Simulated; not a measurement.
# Cost against accuracy in the optics of Ba2HN, part 2 of 2

How far do the settings move the optical read-outs of Ba2HN?

DFT, PBEsol, plane-wave PAW, default files, scalar-relativistic, independent-particle optical response without local fields.

So far. Step 5 (Scissors of 1.2 eV): ε∞ goes from 7.56 to 5.99, the least direct gap goes from 1.32 to 2.52 eV, the onset goes from 1.32 to 2.52 eV and the main peak goes from 3.04 to 4.24 eV, at about the same cost.

**6. Scissors of 1.6 eV (continued)**

The Im ε, E ∥ x or y has structure finer than the step of the table below, so its rows give means over 0.5 eV, whole bins alone (the curve runs from 0 to 14 eV). Peaks (eV: height): base run 2.30: 7.91, 3.05: 7.97, 3.80: 6.51, 4.70: 7.52, 13.60: 3.26; scissors of 1.6 eV 3.90: 7.91, 4.65: 7.97, 5.40: 6.51, 6.30: 7.52.

The runs together, line E ∥ x or y. Table of Im ε, E ∥ x or y by photon energy; means over each step:

```csv
photon energy (eV),base run,scissors of 1.6 eV
0.5,0,0
1.0,0.0158,0
1.5,1.53,0
2.0,4.70,0
2.5,7.24,6.9e-4
3.0,7.19,1.00
3.5,5.87,3.84
4.0,5.09,7.30
4.5,5.85,7.24
5.0,5.85,5.94
5.5,4.76,5.49
6.0,3.96,5.20
6.5,3.10,6.31
7.0,3.24,4.80
7.5,3.24,4.28
8.0,2.63,3.17
8.5,1.83,3.15
9.0,1.54,3.34
9.5,2.04,2.73
10.0,1.32,1.98
10.5,0.750,1.54
11.0,0.533,2.02
11.5,0.694,1.51
12.0,0.908,0.822
12.5,0.587,0.522
13.0,0.995,0.660
13.5,3.05,0.863
```

ε∞ goes from 7.56 to 5.64, the least direct gap goes from 1.32 to 2.92 eV, the onset goes from 1.32 to 2.92 eV and the main peak goes from 3.04 to 4.64 eV, at about the same cost.

**7. Scissors of 2 eV**

Input file input.yaml:

```yaml
crystal:
  lattice:
    - [2.013, 1.1622060919, 6.831]
    - [-2.013, 1.1622060919, 6.831]
    - [0.0, -2.3244121838, 6.831]
  atoms:
    - { symbol: Ba, position: [0.75996, 0.75996, 0.75996] }
    - { symbol: Ba, position: [0.24004, 0.24004, 0.24004] }
    - { symbol: "N", position: [0.5, 0.5, 0.5] }
    - { symbol: H, position: [0.0, 0.0, 0.0] }
kpoints:
  mp_grid: { grid: [7, 7, 7] }
scf:
  occupations: { method: fixed }
hamiltonian:
  xc: pbesol
  pseudopotentials: { kind: paw }
output:
  optics:
    e_range: [0, 14]
    de: 0.05
    sigma: 0.1
    scissors: 2.0
    nscf_kmesh: { grid: [8, 8, 8] }
    bands: { spectra_wanted_up_to: 14 }
```

Command:

```
> dft run input.yaml --threads 4 --pin off --max-ram 8192MiB --backend cpu --events-out ev --progress --plain --runs-dir out
```

Numbers of over 12 decimals in the logs are rounded to 6 here.

Output:

```text
[...]
Crystal: 4 atoms, lattice volume = 95.888 Å³
Basis set: ecut = 420 eV, 1895 PW (Γ), FFT grids on a1−a3, a2−a3, a3
Bands: 17, of which v1, the nominal top of the filled ones, is band 13 counted from 1 (12 counted from 0)
[...]
k-points: 44 of 343
[...]
SCF 1 converged in 10 iterations: F = -12121.629769 eV  dr2 = 5.18e-13
[...]
SCF converged after 10 iterations
Free energy (F): -12121.629769 eV
[...]
Fermi energy:    7.579657 eV
[...]
(head of the table of spectra)
# eps_inf(xx yy zz) = 5.351753 5.351753 5.345132
# eps_inf_bands = all
# eps_inf_summed_bands(xx yy zz) = 5.323433 5.323433 5.316836
# eps_inf_completed(xx yy zz) = 5.351753 5.351753 5.345132
# k_sum = mesh_cells
# eps2_relative_error = 0.0030
# eps_inf_relative_error = 0.0038
# f_sum_n_eff(xx yy zz) = 23.373044 23.373044 23.390299 of n_electrons = 26.000000
# f_sum_n_eff_momentum_only(xx yy zz) = 21.208380 21.208380 21.195287
# n_bands = 56
# n_bands_set_by = photon_energy
# valid_up_to_ev = 22.910086
# evaluated_top_ev = 52.750000
# all_electron_strengths = true
# band_completion = completed
# lanczos_steps = 8
# wanted_up_to_ev = 14.000000
# change_inside_cells = 0.0004 (estimated)
```

It took 2.2 min on 4 threads of Intel Xeon at 2.50GHz (Skylake/Cascade Lake), shared host; peak memory 1.5 GiB; 8.5 min of CPU time.

Numbers from this step:

```
electronic dielectric constant ε∞, mean over x, y and z (by symmetry where fewer were run)                                                          : 5.350
absorption onset, first axis (α over 10⁴ cm⁻¹, or the direct gap if that lies higher)                                                               : 3.316 eV
main peak of Im epsilon, first axis                                                                                                                 : 5.042 eV
photocurrent from vertical transitions in a film 500 nm thick on a perfect mirror (two passes), AM1.5G, no front reflection, all carriers collected : 0.7797 mA/cm²
least direct gap on the mesh                                                                                                                        : 3.316 eV
spectra valid up to                                                                                                                                 : 22.91 eV
```

The Im ε, E ∥ x or y has structure finer than the step of the table below, so its rows give means over 0.5 eV, whole bins alone (the curve runs from 0 to 14 eV). Peaks (eV: height): base run 2.30: 7.91, 3.05: 7.97, 3.80: 6.51, 4.70: 7.52, 13.60: 3.26; scissors of 2 eV 4.30: 7.91, 5.05: 7.97, 5.80: 6.51, 6.70: 7.52.

The runs together, line E ∥ x or y. Im ε, E ∥ x or y against photon energy; means over each step:

```csv
photon energy (eV),base run,scissors of 2 eV
0.5,0,0
1.0,0.0158,0
1.5,1.53,0
2.0,4.70,0
2.5,7.24,0
3.0,7.19,0.0158
3.5,5.87,1.53
4.0,5.09,4.70
4.5,5.85,7.24
5.0,5.85,7.19
5.5,4.76,5.87
6.0,3.96,5.09
6.5,3.10,5.85
7.0,3.24,5.85
7.5,3.24,4.76
8.0,2.63,3.96
8.5,1.83,3.10
9.0,1.54,3.24
9.5,2.04,3.24
10.0,1.32,2.63
10.5,0.750,1.83
11.0,0.533,1.54
11.5,0.694,2.04
12.0,0.908,1.32
12.5,0.587,0.750
13.0,0.995,0.533
13.5,3.05,0.694
```

ε∞ goes from 7.56 to 5.35, the least direct gap goes from 1.32 to 3.32 eV, the onset goes from 1.32 to 3.32 eV and the main peak goes from 3.04 to 5.04 eV, at about the same cost.

**8. Runs side by side**

Times are for 4 threads of Intel Xeon at 2.50GHz (Skylake/Cascade Lake), shared host. The series side by side:

```csv
no.,run,"absorption onset, first axis (α over 10⁴ cm⁻¹, or the direct gap if that lies higher) (eV)","electronic dielectric constant ε∞, mean over x, y and z (by symmetry where fewer were run)","main peak of Im epsilon, first axis (eV)",time,memory (GiB)
1,spectrum,1.316,7.565,3.042,2.2 min,1.5
2,scissors of 0.4 eV,1.716,6.912,3.442,2.1 min,1.5
3,scissors of 0.8 eV,2.116,6.402,3.842,2.1 min,1.4
4,scissors of 1.2 eV,2.516,5.987,4.242,2.1 min,1.5
5,scissors of 1.6 eV,2.916,5.643,4.642,2.3 min,1.5
6,scissors of 2 eV,3.316,5.350,5.042,2.2 min,1.5
```

**9. What came out**

```
electronic dielectric constant ε∞, mean over x, y and z (by symmetry where fewer were run) (independent particles)                                  : 7.56
absorption onset, first axis (α over 10⁴ cm⁻¹, or the direct gap if that lies higher)                                                               : 1.32 eV
main peak of Im epsilon, first axis                                                                                                                 : 3.04 eV
centre of weight of the strongest loss peak in the window, first axis                                                                               : 10.4 eV
photocurrent from vertical transitions in a film 500 nm thick on a perfect mirror (two passes), AM1.5G, no front reflection, all carriers collected : 34.7 mA/cm²
```

ε∞ moves most in “scissors of 2 eV” (-29 %), “scissors of 1.6 eV” (-25 %) and “scissors of 1.2 eV” (-21 %). Absorption passes 10⁴ cm⁻¹ from the direct gap on, 1.32 eV, in the infrared, so it absorbs across the visible. Across the runs of step 8 the absorption onset, first axis (α over 10⁴ cm⁻¹, or the direct gap if that lies higher) runs from 1.32 eV (spectrum) to 3.32 eV (scissors of 2 eV). Excitons and phonon-assisted transitions are missing, and so are local fields; PBEsol gaps are as a rule too small, which pulls the onset down and ε∞ up. In the base run ε includes the program's bounded estimate of what the bands above those summed add. Spin-orbit coupling is left out although heavy atoms are present.

[Logs are printed without paths, hosts, clocks, repeated set-up lines and the standing remarks that a program may print on its own settings, such as how far it seeks lower states.]

[Hosts, paths, dates, database ids (printed as entryN), source tags and the programs' standing remarks are cut or masked in the printed files.]
